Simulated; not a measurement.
Consider PrO2 (Fm-3m).

The database entry behind the starting cell differs from later determinations by our own check (0.1 to 0.3 % short, probably kX units), so it need not match the best structure at ambient conditions.

```yaml
crystal:
  lattice:
    - [-2.69050, -2.69050, 0.00000]
    - [-2.69050, 0.00000, -2.69050]
    - [0.00000, -2.69050, -2.69050]
  atoms:
    - { symbol: Pr, position: [0.00000, 0.00000, 0.00000] }
    - { symbol: O, position: [0.25000, 0.25000, 0.25000] }
    - { symbol: O, position: [0.75000, 0.75000, 0.75000] }
```

The cell and positions come from the Crystallography Open Database and are kept as given unless a step says otherwise. The program's search for lower electronic states was switched off, so nothing shows that the state found is the lowest. Spin-orbit coupling is left out unless a run names it. PAW set soft_2, made with PBE.

A constrained-RPA run (non-magnetic LDA; Pr f + anion p, bands v7 to c6, 6×6×6 mesh, medium accuracy) builds 13 functions on bands 6.9 eV wide, with 13.0 electrons in the window. The bare on-site interaction is 26.1 eV and the bare J 0.71 eV.

Question: What U and J survive the screening?

On the Pr f shell, U = 11.37 eV (44 % of the bare value), U′ = 10.13 eV, J = 0.58 eV.

The parent state is non-magnetic and the interaction static (zero frequency); U depends on the window and the orbitals, so it belongs to this model alone. A window that holds the anion p bands defines a model with explicit ligands; its U belongs to that model and is not the U of DFT+U.

Cost of the run (SCF and constrained RPA, LDA, PrO2, 3 atoms, k-mesh 12×12×12, cutoff 420 eV, screening k-mesh 6×6×6): 9.1 min of wall time on 8 threads of Arm Neoverse V1, shared host.

[Paths, hosts, dates, memory and timing lines, banners, echoed tables and standing remarks are left out of the program output.]

[Logs are printed without paths, hosts, clocks, repeated set-up lines and the standing remarks that a program may print on its own settings, such as how far it seeks lower states.]

[Runs of the session that timed out or met a known fault of the program may be left out.]

[Hosts, paths, dates, database ids (printed as entryN), source tags and the programs' standing remarks are cut or masked in the printed files.]
